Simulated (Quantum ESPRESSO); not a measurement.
# TiSe2 (P-3m1): phonons by level of theory, part 3 of 4

Wanted: the same phonon run on TiSe2 (P-3m1) at several levels.

Quantum ESPRESSO 7.5; DFT LDA, scalar-relativistic, plane waves, GBRV ultrasoft pseudopotentials.

So far. Step 5 (Zone-centre response): The acoustic modes at Γ come out as far as 7.4 cm⁻¹ from zero, where they should vanish, a small numerical error. Step 6 (Modes with the sum rule): The rule moves no optical mode by more than 0.1 cm⁻¹.

## (9) Zone-centre response, PBE, GBRV ultrasoft

Level of this step: DFT PBE, scalar-relativistic, plane waves, GBRV ultrasoft pseudopotentials (Quantum ESPRESSO).

It starts from a fresh copy of the ground state of step 8.

ph.in reads:

```
phonons
 &inputph
    prefix='x',
    outdir='./tmp',
    fildyn='g.dyn',
    tr2_ph=1.0d-18,
    alpha_mix(1)=0.4,
    nmix_ph=8,
 /
0.000000000000 0.000000000000 0.000000000000
```

Started as:

```bash
> OMP_NUM_THREADS=1 mpirun -n 4 ph.x -nk 4 -in ph.in > ph.out
```

Output:

```text
[banners, grids, parts of the stress and lines that vanish by symmetry left out]
[banner, memory and clock lines left out]
Program PHONON v.7.5

[...]
Exchange-correlation= PBE
                           (   1   4   3   4   0   0   0)
[...]
kinetic-energy cut-off    =      40.0000  Ry
     charge density cut-off    =     240.0000  Ry
     convergence threshold     =      1.0E-18
[...]
Exchange-correlation= PBE
                           (   1   4   3   4   0   0   0)
[...]
q = (   0.0000000   0.0000000   0.0000000 )
     13 Sym.Ops. (with q -> -q+G )
     G cutoff =  271.6350  (  31239 G-vectors)     FFT grid: ( 36, 36, 64)
     G cutoff =  181.0900  (  16917 G-vectors)  smooth grid: ( 27, 27, 54)
     number of k points=    43  Marzari-Vanderbilt smearing, width (Ry)=  0.0200
[...]
Mode symmetry, D_3d (-3m)  point group:
[...]
Representation #   1 mode #   1
[...]
End of self-consistent calculation
[...]
Convergence has been achieved
     Representation #   6 modes #   8   9
[...]
End of self-consistent calculation
     Convergence has been achieved
[...]
q = (    0.000000000   0.000000000   0.000000000 )
[...]
freq (    1) =      -0.265123 [THz] =      -8.843565 [cm-1]
     freq (    2) =      -0.095306 [THz] =      -3.179065 [cm-1]
     freq (    3) =      -0.095306 [THz] =      -3.179065 [cm-1]
     freq (    4) =       3.990790 [THz] =     133.118440 [cm-1]
     freq (    5) =       3.990790 [THz] =     133.118440 [cm-1]
     freq (    6) =       4.261000 [THz] =     142.131655 [cm-1]
     freq (    7) =       4.261000 [THz] =     142.131655 [cm-1]
     freq (    8) =       5.635755 [THz] =     187.988555 [cm-1]
     freq (    9) =       8.557759 [THz] =     285.456109 [cm-1]
[...]
Mode symmetry, D_3d (-3m)  point group:
     freq (   1-   1) =         -8.8  [cm-1]   --> A_2u L_2'       I
     freq (   2-   3) =         -3.2  [cm-1]   --> E_u  L_3'       I
     freq (   4-   5) =        133.1  [cm-1]   --> E_g  L_3        R
     freq (   6-   7) =        142.1  [cm-1]   --> E_u  L_3'       I
     freq (   8-   8) =        188.0  [cm-1]   --> A_1g L_1        R
     freq (   9-   9) =        285.5  [cm-1]   --> A_2u L_2'       I
```

The job ended after 4.3 min (4 MPI ranks of Arm Neoverse V2, shared host; 17 min of CPU time).

Numbers from this step:

| Item | Value |
| --- | --- |
| largest acoustic frequency at the zone centre before the sum rule | -8.84 cm⁻¹ |
| highest optical zone-centre mode (no LO-TO term) | 285.5 cm⁻¹ |
| lowest optical zone-centre mode | 133.1 cm⁻¹ |

The acoustic modes at Γ come out as far as 8.8 cm⁻¹ from zero, where they should vanish, a small numerical error.

## (10) Modes with the sum rule, PBE, GBRV ultrasoft

dynmat.in reads:

```
 &input
    fildyn='g.dyn',
    asr='crystal',
    fileig='dynmat.eig',
 /
```

Started as:

```bash
> dynmat.x -in dynmat.in > dynmat.out
```

Output:

```text
[banners, grids, parts of the stress and lines that vanish by symmetry left out]
[banner, memory and clock lines left out]
Program DYNMAT v.7.5

     Reading Dynamical Matrix from file g.dyn
     ...Force constants read
     ...epsilon and Z* not read (not found on file)
     Acoustic Sum Rule: || Z*(ASR) - Z*(orig)|| =    0.000000E+00
     Acoustic Sum Rule: ||dyn(ASR) - dyn(orig)||=    5.873964E-04
     A direction for q was not specified:TO-LO splitting will be absent

     Polarizability (A^3 units)
     multiply by 1.000000 for Clausius-Mossotti correction
         0.000000    0.000000    0.000000
         0.000000    0.000000    0.000000
         0.000000    0.000000    0.000000

     IR activities are in (D/A)^2/amu units

# mode   [cm-1]    [THz]      IR
    1     -0.00   -0.0000    0.0000
    2      0.00    0.0000    0.0000
[...]
8    187.99    5.6358    0.0000
    9    285.52    8.5596    0.0000

[end of the log left out, with the tail of the file of modes that dynmat.x writes under the same name]
```

The job ended after 0.47 s (1 thread).

Unit eigenvectors of the mass-weighted matrix after the sum rule; no LO-TO term. Modes at Γ, with each element's share of the kinetic energy:

| mode | frequency (cm⁻¹) | symmetry | Ti % | Se % |
| --- | --- | --- | --- | --- |
| 1 | 0.0 | acoustic | 23 | 77 |
| 2 | 0.0 | acoustic | 23 | 77 |
| 3 | 0.0 | acoustic | 23 | 77 |
| 4 | 133.1 | Eg | 0 | 100 |
| 5 | 133.1 | Eg | 0 | 100 |
| 6 | 142.1 | Eu | 77 | 23 |
| 7 | 142.1 | Eu | 77 | 23 |
| 8 | 188.0 | A1g | 0 | 100 |
| 9 | 285.5 | A2u | 77 | 23 |

Displacements in mode 4 (133.1 cm⁻¹), the largest set to 1:
```
Ti1  0.00  0.00  0.00
Se2  0.47  1.00  0.00
Se3 -0.47 -1.00  0.00
```

Displacements in mode 8 (188.0 cm⁻¹), the largest set to 1:
```
Ti1  0.00  0.00  0.00
Se2  0.00  0.00  1.00
Se3  0.00  0.00 -1.00
```

With PBE and GBRV ultrasoft the highest optical mode lies at 286 cm⁻¹, -11.9 % from the first level, in a cell 23.7 % larger.

## (11) A frozen mode, PBE, GBRV ultrasoft

The atoms are moved along one mode, by 0.015 Å at most in any Cartesian component, and the restoring forces give its frequency without the response code: a check of the response kernel of this functional.

frozen.in reads:

```
 &control
    calculation='scf',
    prefix='x',
    outdir='./tmp',
    pseudo_dir='./pseudo',
    tprnfor=.true.,
 /
 &system
    ibrav=4,
    celldm(1)=6.68447243,
    celldm(3)=1.91266277,
    nat=3,
    ntyp=2,
    ecutwfc=40.0,
    ecutrho=240.0,
    occupations='smearing',
    smearing='mv',
    degauss=0.02,
 /
 &electrons
    conv_thr=1.0d-11,
    mixing_beta=0.7,
    electron_maxstep=100,
 /
ATOMIC_SPECIES
 Ti     47.8670  Ti.upf
 Se     78.9710  Se.upf
ATOMIC_POSITIONS crystal
 Ti     0.000000000   0.000000000   0.002217096
 Se     0.333333333   0.666666667   0.228557935
 Se     0.666666667   0.333333333   0.770098220
K_POINTS automatic
 9 9 4 0 0 0
```

Started as:

```bash
> OMP_NUM_THREADS=1 mpirun -n 4 pw.x -nk 4 -in frozen.in > frozen.out
```

Output:

```text
[banners, grids, parts of the stress and lines that vanish by symmetry left out]
[banner, memory and clock lines left out]
Program PWSCF v.7.5

     G-vector sticks info

     bravais-lattice index     =            4
     lattice parameter (alat)  =       6.6845  a.u.
     unit-cell volume          =     494.7325 (a.u.)^3
     number of atoms/cell      =            3
     number of atomic types    =            2
     number of electrons       =        24.00
     number of Kohn-Sham states=           16
     kinetic-energy cutoff     =      40.0000  Ry
     charge density cutoff     =     240.0000  Ry
     scf convergence threshold =      1.0E-11
     mixing beta               =       0.7000
     number of iterations used =            8  plain     mixing
     Exchange-correlation= SLA  PW   PBE  PBE
                           (   1   4   3   4   0   0   0)

     celldm(1)=   6.684472  celldm(2)=   0.000000  celldm(3)=   1.912663
     celldm(4)=   0.000000  celldm(5)=   0.000000  celldm(6)=   0.000000

     crystal axes: (cart. coord. in units of alat)
               a(1) = (   1.000000   0.000000   0.000000 )
               a(2) = (  -0.500000   0.866025   0.000000 )
               a(3) = (   0.000000   0.000000   1.912663 )

     reciprocal axes: (cart. coord. in units 2 pi/alat)
               b(1) = (  1.000000  0.577350 -0.000000 )
               b(2) = (  0.000000  1.154701  0.000000 )
               b(3) = (  0.000000 -0.000000  0.522831 )

     PseudoPot. # 1 for Ti read from file:
     ./pseudo/Ti.upf
     Pseudo is Ultrasoft + core correction, Zval = 12.0
     Using radial grid of  851 points,  6 beta functions with:
                l(1) =   0
                l(2) =   0
                l(3) =   1
                l(4) =   1
                l(5) =   2
                l(6) =   2
     Q(r) pseudized with  6 coefficients,  rinner =    1.000   1.000   1.000
                                                       1.000   1.000

     PseudoPot. # 2 for Se read from file:
     ./pseudo/Se.upf
     Pseudo is Ultrasoft + core correction, Zval =  6.0
     Using radial grid of  877 points,  6 beta functions with:
                l(1) =   0
                l(2) =   0
                l(3) =   1
                l(4) =   1
                l(5) =   2
                l(6) =   2
     Q(r) pseudized with  8 coefficients,  rinner =    1.300   1.300   1.300
                                                       1.300   1.300

     atomic species   valence    mass     pseudopotential
     Ti               12.00    47.86700     Ti( 1.00)
     Se                6.00    78.97100     Se( 1.00)

      6 Sym. Ops. (no inversion) found

   Cartesian axes

     site n.     atom                  positions (alat units)
         1        Ti     tau(   1) = (   0.0000000   0.0000000   0.0042406  )
         2        Se     tau(   2) = (  -0.0000000   0.5773503   0.4371543  )
         3        Se     tau(   3) = (   0.5000000   0.2886751   1.4729382  )

     number of k points=    43  Marzari-Vanderbilt smearing, width (Ry)=  0.0200
                       cart. coord. in units 2pi/alat
        k(    1) = (   0.0000000   0.0000000   0.0000000), wk =   0.0061728
        k(    2) = (   0.0000000   0.0000000   0.1307078), wk =   0.0123457
        k(    3) = (   0.0000000   0.0000000  -0.2614157), wk =   0.0061728
        [... further k-points left out ...]

     Dense  grid:    31239 G-vectors     FFT dimensions: (  36,  36,  64)

     Smooth grid:    16917 G-vectors     FFT dimensions: (  27,  27,  54)

     Check: negative core charge=   -0.000002

     Initial potential from superposition of free atoms

     starting charge      22.9998, renormalised to      24.0000

     negative rho (up, down):  1.354E-03 0.000E+00
     Starting wfcs are   18 randomized atomic wfcs

     per-process dynamical memory:    46.4 Mb

     Self-consistent Calculation

     iteration #  1     ecut=    40.00 Ry     beta= 0.70
     Davidson diagonalization with overlap
     ethr =  1.00E-02,  avg # of iterations =  2.0

     negative rho (up, down):  1.125E-03 0.000E+00

     total energy              =    -206.58082206 Ry
     estimated scf accuracy    <       0.25964922 Ry

     iteration #  2     ecut=    40.00 Ry     beta= 0.70
     Davidson diagonalization with overlap
     ethr =  1.08E-03,  avg # of iterations =  4.0

     negative rho (up, down):  1.214E-03 0.000E+00

     WARNING: integrated charge=    24.00013416, expected=    24.00000000

     total energy              =    -206.47038302 Ry
     estimated scf accuracy    <       1.36509441 Ry

     iteration #  3     ecut=    40.00 Ry     beta= 0.70
     Davidson diagonalization with overlap
     ethr =  1.08E-03,  avg # of iterations =  4.7

     negative rho (up, down):  1.098E-03 0.000E+00

     WARNING: integrated charge=    24.00015215, expected=    24.00000000

     total energy              =    -206.65369856 Ry
     estimated scf accuracy    <       0.36203410 Ry

     iteration #  4     ecut=    40.00 Ry     beta= 0.70
     Davidson diagonalization with overlap
     ethr =  1.08E-03,  avg # of iterations =  2.9

     negative rho (up, down):  1.077E-03 0.000E+00

     WARNING: integrated charge=    24.00003484, expected=    24.00000000

     total energy              =    -206.70188846 Ry
     estimated scf accuracy    <       0.00848444 Ry

     iteration #  5     ecut=    40.00 Ry     beta= 0.70
     Davidson diagonalization with overlap
     ethr =  3.54E-05,  avg # of iterations =  3.1

     negative rho (up, down):  1.082E-03 0.000E+00

     WARNING: integrated charge=    24.00001233, expected=    24.00000000

     total energy              =    -206.70322997 Ry
     estimated scf accuracy    <       0.00368740 Ry

     iteration #  6     ecut=    40.00 Ry     beta= 0.70
     Davidson diagonalization with overlap
     ethr =  1.54E-05,  avg # of iterations =  2.2

     negative rho (up, down):  1.083E-03 0.000E+00

     WARNING: integrated charge=    24.00000500, expected=    24.00000000

     total energy              =    -206.70343288 Ry
     estimated scf accuracy    <       0.00052225 Ry

     iteration #  7     ecut=    40.00 Ry     beta= 0.70
     Davidson diagonalization with overlap
     ethr =  2.18E-06,  avg # of iterations =  2.3

     negative rho (up, down):  1.083E-03 0.000E+00

     total energy              =    -206.70353053 Ry
     estimated scf accuracy    <       0.00000617 Ry

     iteration #  8     ecut=    40.00 Ry     beta= 0.70
     Davidson diagonalization with overlap
     ethr =  2.57E-08,  avg # of iterations =  7.6

     negative rho (up, down):  1.083E-03 0.000E+00

     total energy              =    -206.70354658 Ry
     estimated scf accuracy    <       0.00001958 Ry

     iteration #  9     ecut=    40.00 Ry     beta= 0.70
     Davidson diagonalization with overlap
     ethr =  2.57E-08,  avg # of iterations =  2.7

     negative rho (up, down):  1.083E-03 0.000E+00

     total energy              =    -206.70354710 Ry
     estimated scf accuracy    <       0.00000213 Ry

     iteration # 10     ecut=    40.00 Ry     beta= 0.70
     Davidson diagonalization with overlap
     ethr =  8.86E-09,  avg # of iterations =  3.5

     negative rho (up, down):  1.083E-03 0.000E+00

     total energy              =    -206.70354756 Ry
     estimated scf accuracy    <       0.00000040 Ry

     iteration # 11     ecut=    40.00 Ry     beta= 0.70
     Davidson diagonalization with overlap
     ethr =  1.68E-09,  avg # of iterations =  1.4

     negative rho (up, down):  1.083E-03 0.000E+00

     total energy              =    -206.70354759 Ry
     estimated scf accuracy    <       0.00000006 Ry

     iteration # 12     ecut=    40.00 Ry     beta= 0.70
     Davidson diagonalization with overlap
     ethr =  2.48E-10,  avg # of iterations =  4.5

     negative rho (up, down):  1.083E-03 0.000E+00

     total energy              =    -206.70354761 Ry
     estimated scf accuracy    <          5.2E-10 Ry

     iteration # 13     ecut=    40.00 Ry     beta= 0.70
     Davidson diagonalization with overlap
     ethr =  2.15E-12,  avg # of iterations =  8.3

     negative rho (up, down):  1.083E-03 0.000E+00

     total energy              =    -206.70354761 Ry
     estimated scf accuracy    <          6.0E-11 Ry

     iteration # 14     ecut=    40.00 Ry     beta= 0.70
     Davidson diagonalization with overlap
     ethr =  2.51E-13,  avg # of iterations =  2.8

     negative rho (up, down):  1.083E-03 0.000E+00

     End of self-consistent calculation

          k = 0.0000 0.0000 0.0000 (  2125 PWs)   bands (ev):

   -51.2778 -27.5007 -27.4849 -27.4849  -7.3124  -6.2752   1.5443   4.1840
     4.1840   5.7307   6.8236   6.8236   6.8585   6.8585   7.0072   9.7971

          k = 0.0000 0.0000 0.1307 (  2132 PWs)   bands (ev):

   -51.2778 -27.5007 -27.4849 -27.4849  -7.2674  -6.3449   1.8270   4.1893
     4.1893   4.9904   6.8203   6.8203   6.8360   6.8360   7.2704   9.8373

     [... levels at further k-points left out ...]

     the Fermi energy is     6.3084 ev

!    total energy              =    -206.70354761 Ry
     estimated scf accuracy    <          4.3E-12 Ry
     smearing contrib. (-TS)   =      -0.00036565 Ry
     internal energy E=F+TS    =    -206.70318197 Ry

     The total energy is F=E-TS. E is the sum of the following terms:
     one-electron contribution =    -103.27906438 Ry
     hartree contribution      =      58.58017010 Ry
     xc contribution           =     -77.43504380 Ry
     ewald contribution        =     -84.56924389 Ry

     convergence has been achieved in  14 iterations

     negative rho (up, down):  1.083E-03 0.000E+00

     Forces acting on atoms (cartesian axes, Ry/au):

     atom    1 type  1   force =     0.00000000    0.00000000   -0.00838286
     atom    2 type  2   force =     0.00000000    0.00000000    0.00420382
     atom    3 type  2   force =     0.00000000    0.00000000    0.00417904

     Total force =     0.010267     Total SCF correction =     0.000006

     XML data file, charge density, pseudopotentials, collected wavefunctions
```

Elapsed: 12 s, on 4 MPI ranks; 48 s of CPU time.

Numbers from this step:

* frequency from the forces: 285.7 cm⁻¹
* frequency from linear response: 285.5 cm⁻¹

The forces give 285.7 cm⁻¹ against 285.5 cm⁻¹ from linear response after the sum rule.

## (12) A frozen mode, PBE, GBRV ultrasoft

The atoms are moved along one mode, by 0.015 Å at most in any Cartesian component, and the restoring forces give its frequency without the response code: a check of the response kernel of this functional.

Edit frozen.in of step 11 so:

```diff
@@ -28,5 +28,5 @@
 ATOMIC_POSITIONS crystal
- Ti     0.000000000   0.000000000   0.002217096
- Se     0.333333333   0.666666667   0.228557935
- Se     0.666666667   0.333333333   0.770098220
+ Ti     0.000000000   0.000000000   0.000000000
+ Se     0.337791074   0.671563241   0.229229857
+ Se     0.662208926   0.328436759   0.770770143
 K_POINTS automatic
```

Output:

```text
[banners, grids, parts of the stress and lines that vanish by symmetry left out]
[banner, memory and clock lines left out]
Program PWSCF v.7.5

[...]
kinetic-energy cutoff     =      40.0000  Ry
     charge density cutoff     =     240.0000  Ry
     scf convergence threshold =      1.0E-11
[...]
Exchange-correlation= SLA  PW   PBE  PBE
                           (   1   4   3   4   0   0   0)
[...]
2 Sym. Ops., with inversion, found
[...]
number of k points=   163  Marzari-Vanderbilt smearing, width (Ry)=  0.0200
[...]
End of self-consistent calculation
[...]
the Fermi energy is     6.3066 ev
!    total energy              =    -206.70359830 Ry
[...]
convergence has been achieved in  13 iterations
[...]
atom    1 type  1   force =     0.00000000    0.00000000    0.00000000
     atom    2 type  2   force =    -0.00145984   -0.00297266    0.00007088
     atom    3 type  2   force =     0.00145984    0.00297266   -0.00007088
     Total force =     0.004685     Total SCF correction =     0.000004

     XML data file, charge density, pseudopotentials, collected wavefunctions
```

It took 36 s on 4 MPI ranks.

Read from the output:

| Property | Result |
| --- | --- |
| frequency from the forces | 132.9 cm⁻¹ |
| frequency from linear response | 133.1 cm⁻¹ |

The forces give 132.9 cm⁻¹ against 133.1 cm⁻¹ from linear response after the sum rule.

[end of part 3 of 4]

[Host names and launcher messages were left out of these logs when they were recorded.]

[Logs are printed without paths, hosts, clocks, repeated set-up lines and the standing remarks that a program may print on its own settings, such as how far it seeks lower states.]

[Hosts, paths, dates, database ids (printed as entryN), source tags and the programs' standing remarks are cut or masked in the printed files.]
